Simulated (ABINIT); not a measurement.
## MgO (Fm-3m): a self-consistent loop beyond G0W0, cycle by cycle

How far does self-consistency move the gap of MgO (Fm-3m)?

Program: ABINIT 10.8.3. Level of theory: PBE and many-body steps on it, plane waves. Results are calculated unless marked as measured.

**What was measured.**

- Gap 7.83 eV: literature experimental gap; bulk crystal (quoted in “Electronic structure of alkaline earth and post-transition metal oxides”, 2009, arxiv:0908.1581).

## 1. Set-up

Symmetry: Fm-3m, No. 225, cubic system. The conventional cell has a = 4.194 Å, b = 4.194 Å, c = 4.194 Å, α = 90.00°, β = 90.00°, γ = 90.00°. Nearest to Mg lie 6 O at 2.10 Å. Nearest to O lie 6 Mg at 2.10 Å. Farther neighbours and most contacts between anions are not listed.

The cell and positions are those that the Materials Project relaxed with its own functionals (PBE, PBE+U or r2SCAN), kept fixed.

## 2. Empty states on the mesh, 6×6×6 mesh, 152 bands

This step: ABINIT 10.8.3; DFT, PBE, plane waves, norm-conserving pseudopotentials.

The sums over transitions need many empty states on a uniform mesh; this step solves for them.

File run.abi:

```
acell 3*1.0 Angstrom
rprim 
  -0.000000000000 2.097001392700 2.097001392700
  2.097001392700 0.000000000000 2.097001392700
  2.097001392700 2.097001392700 0.000000000000
ntypat 2
znucl 12 8
natom 2
typat 1 2
xred 
  0.000000000000 0.000000000000 0.000000000000
  0.500000000000 0.500000000000 0.500000000000
pp_dirpath "pseudos"
pseudos "Mg.upf, O.upf"
ecut 38
ngkpt 6 6 6
nshiftk 1
shiftk 0 0 0
kptopt 1
chksymbreak 0
irdden 1
istwfk *1
nband 152
prtvol 0
optdriver 6
gwr_task "HDIAGO"
paral_kgb 0
occopt 1
indata_prefix "in"
outdata_prefix "out"
tmpdata_prefix "tmp"
```

Run with:

```console
$ OMP_NUM_THREADS=1 mpirun -n 8 abinit run.abi > log
```

The program printed:

```text
.Version 10.8.3 of ABINIT. v10.8.2 released Aug 2026.

 Symmetries : space group Fm -3 m (#225); Bravais cF (face-center cubic)
[... echo of the input left out ...]
== DATASET  1 ==================================================================
-   mpi_nproc: 8, omp_nthreads: 1 (-1 if OMP is not activated)

--- !DatasetInfo
iteration_state: {dtset: 1, }
dimensions: {natom: 2, nkpt: 16, mband: 152, nsppol: 1, nspinor: 1, nspden: 1, mpw: 1411, }
cutoff_energies: {ecut:  38.0, pawecutdg:  -1.0, }
[...]
Direct band gap semiconductor
 Fundamental gap:     4.895 (eV)
   VBM:     4.841 (eV) at k: [ 0.0000E+00,  0.0000E+00,  0.0000E+00]
   CBM:     9.736 (eV) at k: [ 0.0000E+00,  0.0000E+00,  0.0000E+00]
 Direct gap:         4.895 (eV) at k: [ 0.0000E+00,  0.0000E+00,  0.0000E+00]

== END DATASET(S) ==============================================================
================================================================================

 -outvars: echo values of variables after computation  --------
           etotal      0.0000000000E+00
            nband         152
             nkpt          16
          spgroup         225
 [... the other variables as echoed above ...]

 Calculation completed.
```

The job ended after 4.8 s (8 MPI ranks of Intel Xeon Platinum 8488C (Sapphire Rapids), shared host; peak memory 1.3 GiB).

This step gave:

- gap: 4.895 eV
- k of the valence top: 0, 0, 0
- k of the conduction bottom: 0, 0, 0
- least direct gap: 4.895 eV
- k points computed: 16
- lowest point of the top converged band, above the valence top: 203.5316 eV

On this mesh the gap is 4.895 eV.

The density comes from a self-consistent run that is not shown.

## 3. Screening, 6×6×6 mesh, 144 bands, screening to 261.2 eV

The RPA dielectric matrix is built and inverted for each q.

This step: RPA screening on PBE, plane waves, norm-conserving pseudopotentials.

Edit run.abi of step 2 so:

```diff
@@ -20,10 +20,11 @@
 chksymbreak 0
-irdden 1
 istwfk *1
-nband 152
-prtvol 0
-optdriver 6
-gwr_task "HDIAGO"
-paral_kgb 0
 occopt 1
+irdwfk 1
+optdriver 3
+nband 144
+ecuteps 9.6
+inclvkb 2
+awtr 1
+symchi 1
 indata_prefix "in"
```

The program printed:

```text
.Version 10.8.3 of ABINIT. v10.8.2 released Aug 2026.

 Symmetries : space group Fm -3 m (#225); Bravais cF (face-center cubic)
[... echo of the input left out ...]
== DATASET  1 ==================================================================
-   mpi_nproc: 8, omp_nthreads: 1 (-1 if OMP is not activated)

--- !DatasetInfo
iteration_state: {dtset: 1, }
dimensions: {natom: 2, nkpt: 16, mband: 144, nsppol: 1, nspinor: 1, nspden: 1, mpw: 1411, }
cutoff_energies: {ecut:  38.0, pawecutdg:  -1.0, }
electrons: {nelect:   1.60000000E+01, charge:   0.00000000E+00, occopt:   1.00000000E+00, tsmear:   1.00000000E-02, }

 SCREENING: Calculation of the susceptibility and dielectric matrices

 Based on a program developped by R.W. Godby, V. Olevano, G. Onida, and L. Reining.
 Incorporated in ABINIT by V. Olevano, G.-M. Rignanese, and M. Torrent.
.Using double precision arithmetic ; gwpc =  8

[... cell and pseudopotentials left out ...]
--------------------------------------------------------------------------------

 ==== K-mesh for the wavefunctions ====
 Number of points in the irreducible wedge :    16
[... list of points left out ...]
 Together with 48 symmetry operations and time-reversal symmetry
 yields   216 points in the full Brillouin Zone.

 ==== Q-mesh for the screening function ====
 Number of points in the irreducible wedge :    16
[... list of points left out ...]
 Together with 48 symmetry operations and time-reversal symmetry
 yields   216 points in the full Brillouin Zone.

 setmesh: FFT mesh size selected  =    24x   24x   24
          total number of points  =        13824

 vcoul_init : cutoff-mode = AUXILIARY_FUNCTION
 q-points for optical limit:   1
     1)      0.000010    0.000020    0.000030

- screening: taking advantage of time-reversal symmetry
- Maximum band index for partially occupied states nbvw = 8
- Remaining bands to be divided among processors   nbcw = 136
- Number of bands treated by each node ~17

 Number of electrons calculated from density =   16.0000; Expected =   16.0000
 average of density, n =  0.128557
 r_s =    1.2291
 omega_plasma =   34.5863 [eV]

 calculating chi0 at frequencies [eV] :
  1    0.000000E+00    0.000000E+00
  2    0.000000E+00    3.458631E+01

--------------------------------------------------------------------------------
  q-point number  1        q = ( 0.000000, 0.000000, 0.000000) [r.l.u.]
--------------------------------------------------------------------------------
[... chi0 elements left out ...]
 For q-point:  0.000010 0.000020 0.000030
  dielectric constant =   3.0186
  dielectric constant without local fields =   3.2379

  Average fulfillment of the sum rule on Im[epsilon] for q-point    1 :     83.44  [%]
[... wings left out ...]
  q-point number  2        q = ( 0.166667, 0.000000, 0.000000) [r.l.u.]
--------------------------------------------------------------------------------
[... chi0 elements left out ...]
  Average fulfillment of the sum rule on Im[epsilon] for q-point    2 :     94.99  [%]

 [... 14 further q-points ...]
```

The job ended after 52 s (8 MPI ranks; peak memory 1.5 GiB; 6.9 min of CPU time).

This step gave:

```yaml
eps_infinity_with_local_fields_on_this_mesh_along_the_program_s_q_direction: 3.019
the_same_without_local_fields: 3.238
plasma_frequency: 34.59 eV
plane_waves_in_the_screening_matrix: 169
```

Local fields lower ε∞ by 7 %.

## 4. G0W0

The self-energy is evaluated for the states that the input lists, and the levels follow from it, in one-shot runs by the linearised quasiparticle equation.

This step: G0W0 on PBE, plane waves, norm-conserving pseudopotentials.

Edit run.abi of step 3 so:

```diff
@@ -23,8 +23,15 @@
 irdwfk 1
-optdriver 3
+optdriver 4
 nband 144
+gwcalctyp 0
+ecutsigx 38
+symsigma 1
+nkptgw 1
+kptgw 
+  0.0000000000 0.0000000000 0.0000000000
+bdgw 
+  6 12
 ecuteps 9.6
-inclvkb 2
-awtr 1
-symchi 1
+irdscr 1
+ppmodel 1
 indata_prefix "in"
```

The program printed:

```text
.Version 10.8.3 of ABINIT. v10.8.2 released Aug 2026.

 Symmetries : space group Fm -3 m (#225); Bravais cF (face-center cubic)
[... echo of the input left out ...]
== DATASET  1 ==================================================================
-   mpi_nproc: 8, omp_nthreads: 1 (-1 if OMP is not activated)

--- !DatasetInfo
iteration_state: {dtset: 1, }
dimensions: {natom: 2, nkpt: 16, mband: 144, nsppol: 1, nspinor: 1, nspden: 1, mpw: 1411, }
cutoff_energies: {ecut:  38.0, pawecutdg:  -1.0, }
electrons: {nelect:   1.60000000E+01, charge:   0.00000000E+00, occopt:   1.00000000E+00, tsmear:   1.00000000E-02, }

 SIGMA: Calculation of the GW corrections

 Based on a program developped by R.W. Godby, V. Olevano, G. Onida, and L. Reining.
 Incorporated in ABINIT by V. Olevano, G.-M. Rignanese, and M. Torrent.
.Using double precision arithmetic ; gwpc =  8

[... cell and pseudopotentials left out ...]
--------------------------------------------------------------------------------

 ==== K-mesh for the wavefunctions ====
 Number of points in the irreducible wedge :    16
[... list of points left out ...]
 Together with 48 symmetry operations and time-reversal symmetry
 yields   216 points in the full Brillouin Zone.

 ==== Q-mesh for screening function ====
 Number of points in the irreducible wedge :    16
[... list of points left out ...]
 Together with 48 symmetry operations and time-reversal symmetry
 yields   216 points in the full Brillouin Zone.

 vcoul_init : cutoff-mode = AUXILIARY_FUNCTION
 q-points for optical limit:   1
     1)      0.000010    0.000020    0.000030
 setmesh: FFT mesh size selected  =    32x   32x   32
          total number of points  =        32768

 Number of electrons calculated from density =   16.0000; Expected =   16.0000
 average of density, n =  0.128557
 r_s =    1.2291
 omega_plasma =   34.5863 [eV]

 === KS Band Gaps ===
  >>>> For spin  1
   Minimum direct gap =   4.8948 [eV], located at k-point      :   0.0000  0.0000  0.0000
   Fundamental gap    =   4.8948 [eV], Top of valence bands at :   0.0000  0.0000  0.0000
                                       Bottom of conduction at :   0.0000  0.0000  0.0000
 SIGMA fundamental parameters:
 PLASMON POLE MODEL  1
 number of plane-waves for SigmaX                 1411
 number of plane-waves for SigmaC and W            169
 number of plane-waves for wavefunctions          1411
 number of bands                                   144
 number of independent spin polarizations            1
 number of spinorial components                      1
 number of k-points in IBZ                          16
 number of q-points in IBZ                          16
 number of symmetry operations                      48
 number of k-points in BZ                          216
 number of q-points in BZ                          216
 number of frequencies for dSigma/dE                 9
 frequency step for dSigma/dE [eV]                0.25
 number of omega for Sigma on real axis              0
 max omega for Sigma on real axis  [eV]           0.00
 zcut for avoiding poles [eV]                     0.10

 EPSILON^-1 parameters (SCR file):
 dimension of the eps^-1 matrix on file            169
 dimension of the eps^-1 matrix used               169
 number of plane-waves for wavefunctions          1411
 number of bands                                   144
 number of q-points in IBZ                          16
 number of frequencies                               2
 number of real frequencies                          1
 number of imag frequencies                          1

 matrix elements of self-energy operator (all in [eV])

 Perturbative Calculation

--- !SelfEnergy_ee
iteration_state: {dtset: 1, }
kpoint     : [   0.000,    0.000,    0.000, ]
spin       : 1
KS_gap     :    4.895
QP_gap     :    7.253
Delta_QP_KS:    2.359
data: !SigmaeeData |
     Band     E0 <VxcDFT>   SigX SigC(E0)      Z dSigC/dE  Sig(E)    E-E0       E
        6   4.841 -20.153 -25.631   3.629   0.808  -0.238 -21.647  -1.493   3.348
        7   4.841 -20.153 -25.631   3.629   0.808  -0.238 -21.647  -1.493   3.348
        8   4.841 -20.153 -25.631   3.629   0.808  -0.238 -21.647  -1.493   3.348
        9   9.736 -13.562  -8.944  -3.605   0.855  -0.170 -12.696   0.866  10.601
       10  20.877  -9.643  -3.728  -4.683   0.866  -0.155  -8.577   1.066  21.943
       11  20.877  -9.643  -3.728  -4.683   0.866  -0.155  -8.577   1.066  21.943
       12  20.877  -9.643  -3.728  -4.683   0.866  -0.155  -8.577   1.066  21.943

== END DATASET(S) ==============================================================
================================================================================

 -outvars: echo values of variables after computation  --------
           etotal      0.0000000000E+00
            nband         144
             nkpt          16
          spgroup         225
 [... the other variables as echoed above ...]

 Calculation completed.
```

Elapsed: 4.6 s, on 8 MPI ranks; peak memory 1.2 GiB.

This step gave:

```
G0W0 gap on the points computed              : 7.253 eV
starting gap on the mesh                     : 4.895 eV
k of the valence top                         : 0, 0, 0
k of the conduction bottom                   : 0, 0, 0
Z at the valence top                         : 0.808
Z at the conduction bottom                   : 0.855
least direct G0W0 gap on the computed points : 7.253 eV
```

The gap on the mesh goes from 4.89 eV to 7.25 eV, a correction of +2.36 eV.

## 5. evGW0, cycle 1

This step: evGW0 on PBE, plane waves, norm-conserving pseudopotentials.

Edit run.abi of step 4 so:

```diff
@@ -25,10 +25,40 @@
 nband 144
-gwcalctyp 0
+gwcalctyp 10
 ecutsigx 38
 symsigma 1
-nkptgw 1
+nkptgw 16
 kptgw 
   0.0000000000 0.0000000000 0.0000000000
+  0.1666666667 0.0000000000 0.0000000000
+  0.3333333333 0.0000000000 0.0000000000
+  0.5000000000 0.0000000000 0.0000000000
+  0.1666666667 0.1666666667 0.0000000000
+  0.3333333333 0.1666666667 0.0000000000
+  0.5000000000 0.1666666667 0.0000000000
+  -0.3333333333 0.1666666667 0.0000000000
+  -0.1666666667 0.1666666667 0.0000000000
+  0.3333333333 0.3333333333 0.0000000000
+  0.5000000000 0.3333333333 0.0000000000
+  -0.3333333333 0.3333333333 0.0000000000
+  0.5000000000 0.5000000000 0.0000000000
+  0.5000000000 0.3333333333 0.1666666667
+  -0.3333333333 0.3333333333 0.1666666667
+  -0.3333333333 0.5000000000 0.1666666667
 bdgw 
-  6 12
+  1 15
+  1 15
+  1 15
+  1 15
+  1 15
+  1 15
+  1 15
+  1 15
+  1 15
+  1 15
+  1 15
+  1 15
+  1 15
+  1 15
+  1 15
+  1 15
 ecuteps 9.6
```

The program printed:

```text
.Version 10.8.3 of ABINIT. v10.8.2 released Aug 2026.

 Symmetries : space group Fm -3 m (#225); Bravais cF (face-center cubic)
[... echo of the input left out ...]
== DATASET  1 ==================================================================
-   mpi_nproc: 8, omp_nthreads: 1 (-1 if OMP is not activated)

--- !DatasetInfo
iteration_state: {dtset: 1, }
dimensions: {natom: 2, nkpt: 16, mband: 144, nsppol: 1, nspinor: 1, nspden: 1, mpw: 1411, }
cutoff_energies: {ecut:  38.0, pawecutdg:  -1.0, }
electrons: {nelect:   1.60000000E+01, charge:   0.00000000E+00, occopt:   1.00000000E+00, tsmear:   1.00000000E-02, }

 SIGMA: Calculation of the GW corrections

 Based on a program developped by R.W. Godby, V. Olevano, G. Onida, and L. Reining.
 Incorporated in ABINIT by V. Olevano, G.-M. Rignanese, and M. Torrent.
.Using double precision arithmetic ; gwpc =  8

[... cell and pseudopotentials left out ...]
--------------------------------------------------------------------------------

 ==== K-mesh for the wavefunctions ====
 Number of points in the irreducible wedge :    16
[... list of points left out ...]
 Together with 48 symmetry operations and time-reversal symmetry
 yields   216 points in the full Brillouin Zone.

 ==== Q-mesh for screening function ====
 Number of points in the irreducible wedge :    16
[... list of points left out ...]
 Together with 48 symmetry operations and time-reversal symmetry
 yields   216 points in the full Brillouin Zone.

 vcoul_init : cutoff-mode = AUXILIARY_FUNCTION
 q-points for optical limit:   1
     1)      0.000010    0.000020    0.000030
 setmesh: FFT mesh size selected  =    32x   32x   32
          total number of points  =        32768

 Number of electrons calculated from density =   16.0000; Expected =   16.0000
[...]
--- !SelfEnergy_ee
iteration_state: {dtset: 1, }
kpoint     : [  -0.333,    0.500,    0.167, ]
spin       : 1
KS_gap     :   12.350
QP_gap     :   15.281
Delta_QP_KS:    2.931
data: !SigmaeeData |
     Band     E_DFT   <VxcDFT>   E(N-1)  <Hhartree>   SigX  SigC[E(N-1)]    Z     dSigC/dE  Sig[E(N)]  DeltaE  E(N)_pert E(N)_diago
[...]
14    29.822   -10.733    29.822    40.556    -3.482    -5.734     0.825    -0.212    -9.482     1.252    31.074    31.340
       15    31.546   -12.706    31.546    44.251    -5.057    -5.869     0.809    -0.236   -11.265     1.441    32.986    33.326

 New Fermi energy :        2.524739E-01 Ha ,    6.870165E+00 eV
 New Exchange energy :    -1.100646E+01 Ha ,   -2.995010E+02 eV

 === QP Band Gaps ===
  >>>> For spin  1
   Minimum direct gap =   7.7559 [eV], located at k-point      :   0.0000  0.0000  0.0000
   Fundamental gap    =   7.7559 [eV], Top of valence bands at :   0.0000  0.0000  0.0000
                                       Bottom of conduction at :   0.0000  0.0000  0.0000

 writing QP data on file : out_QPS

 Convergence of QP corrections
 >>>>> For spin  1 <<<<<
.  kptgw no:  1; Maximum DeltaE = ( -47.141 -27.849) for band index:  1
.  kptgw no:  2; Maximum DeltaE = (-155.499 -91.095) for band index:  1
.  kptgw no:  3; Maximum DeltaE = ( -45.012 -26.776) for band index:  1
.  kptgw no:  4; Maximum DeltaE = ( -74.629 -44.143) for band index:  1
[...]
.  kptgw no:  9; Maximum DeltaE = (-125.637 -69.421) for band index:  1
[...]
.  kptgw no: 15; Maximum DeltaE = ( -33.306 -18.662) for band index:  1
.  kptgw no: 16; Maximum DeltaE = ( -37.943 -20.133) for band index:  1

== END DATASET(S) ==============================================================
================================================================================

 -outvars: echo values of variables after computation  --------
           etotal      0.0000000000E+00
            nband         144
             nkpt          16
          spgroup         225
 [... the other variables as echoed above ...]

 Calculation completed.
```

The job ended after 7.2 min (8 MPI ranks; peak memory 2.2 GiB; 58 min of CPU time).

This step gave:

| Item | Value |
| --- | --- |
| quasiparticle gap on the mesh | 7.756 eV |
| gap of the density functional on the mesh | 4.895 eV |
| k of the valence top | 0, 0, 0 |
| k of the conduction bottom | 0, 0, 0 |
| Z at the valence top | 0.808 |
| Z at the conduction bottom | 0.855 |
| least direct quasiparticle gap on the computed points | 7.756 eV |

Against G0W0 in ABINIT (6×6×6 mesh, 144 bands, screening to 261.2 eV, Godby-Needs plasmon pole), the gap moves by +0.503 eV. This first cycle still uses the starting levels; it takes the full correction, at all points of the mesh, and its linearised value is 7.253 eV.

## 6. evGW0, cycle 2

The corrected levels of the last cycle go back in.

Edit run.abi of step 5 so:

```diff
@@ -66,2 +66,3 @@
 ppmodel 1
+irdqps 1
 indata_prefix "in"
```

The program printed:

```text
.Version 10.8.3 of ABINIT. v10.8.2 released Aug 2026.

 Symmetries : space group Fm -3 m (#225); Bravais cF (face-center cubic)
[... echo of the input left out ...]
== DATASET  1 ==================================================================
-   mpi_nproc: 8, omp_nthreads: 1 (-1 if OMP is not activated)

--- !DatasetInfo
iteration_state: {dtset: 1, }
dimensions: {natom: 2, nkpt: 16, mband: 144, nsppol: 1, nspinor: 1, nspden: 1, mpw: 1411, }
cutoff_energies: {ecut:  38.0, pawecutdg:  -1.0, }
[...]
.  kptgw no:  3; Maximum DeltaE = (  -0.553  -1.006) for band index:  1
[...]
.  kptgw no: 15; Maximum DeltaE = (  -0.570  -0.971) for band index:  1
.  kptgw no: 16; Maximum DeltaE = (  -0.175  -1.060) for band index:  1

== END DATASET(S) ==============================================================
================================================================================

 -outvars: echo values of variables after computation  --------
           etotal      0.0000000000E+00
            nband         144
             nkpt          16
          spgroup         225
 [... the other variables as echoed above ...]

 Calculation completed.
```

Elapsed: 7.2 min, on 8 MPI ranks; peak memory 2.2 GiB.

Numbers from this step:

* quasiparticle gap on the mesh: 7.636 eV
* gap of the density functional on the mesh: 4.895 eV
* k of the valence top: 0, 0, 0
* k of the conduction bottom: 0, 0, 0
* least direct quasiparticle gap on the computed points: 7.636 eV

Against the cycle before, the gap moves by −0.120 eV.

(Continued in part 2 of 3.)

[Paths, hosts, dates, memory and timing lines, banners, echoed tables and standing remarks are left out of the program output.]

[Logs are printed without paths, hosts, clocks, repeated set-up lines and the standing remarks that a program may print on its own settings, such as how far it seeks lower states.]

[Runs of the session that timed out or met a known fault of the program may be left out.]

[Hosts, paths, dates, database ids (printed as entryN), source tags and the programs' standing remarks are cut or masked in the printed files.]

[G0W0 gaps are taken among the corrected bands and points alone; a level outside them can change the order at an edge.]

[Where the unnamed code stands beside ABINIT at settings called matched, ABINIT's density can come from a denser mesh and the files from another edition; pairs whose starting gaps differed by over 0.03 eV were left out, so agreement reads better than it is.]
